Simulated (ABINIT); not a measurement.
An input for ABINIT 10.8.3 (TlBr (Pm-3m)):

```
acell 3*1.0 Angstrom
rprim 
  3.980000000000 0.000000000000 0.000000000000
  0.000000000000 3.980000000000 0.000000000000
  0.000000000000 0.000000000000 3.980000000000
ntypat 2
znucl 81 35
natom 2
typat 1 2
xred 
  0.000000000000 0.000000000000 0.000000000000
  0.500000000000 0.500000000000 0.500000000000
pp_dirpath "pseudos"
pseudos "Tl.upf, Br.upf"
ecut 27
ngkpt 2 2 2
nshiftk 1
shiftk 0 0 0
kptopt 1
chksymbreak 0
irdden 1
istwfk *1
nband 120
prtvol 0
optdriver 6
gwr_task "HDIAGO"
paral_kgb 0
occopt 1
indata_prefix "in"
outdata_prefix "out"
tmpdata_prefix "tmp"
```

```sh
OMP_NUM_THREADS=1 mpirun -n 4 abinit run.abi > log
```

Question: Estimate wall time and host memory on 4 MPI ranks of Arm Neoverse V2, shared host.

It took 17 s; on shared hardware allow 8.5 s to 34 s. Peak host memory was 2.0 GiB.

[Paths, hosts, dates, memory and timing lines, banners, echoed tables and standing remarks are left out of the program output.]

[Logs are printed without paths, hosts, clocks, repeated set-up lines and the standing remarks that a program may print on its own settings, such as how far it seeks lower states.]

[Runs of the session that timed out or met a known fault of the program may be left out.]

[Hosts, paths, dates, database ids (printed as entryN), source tags and the programs' standing remarks are cut or masked in the printed files.]

[G0W0 gaps are taken among the corrected bands and points alone; a level outside them can change the order at an edge.]

[Where the unnamed code stands beside ABINIT at settings called matched, ABINIT's density can come from a denser mesh and the files from another edition; pairs whose starting gaps differed by over 0.03 eV were left out, so agreement reads better than it is.]
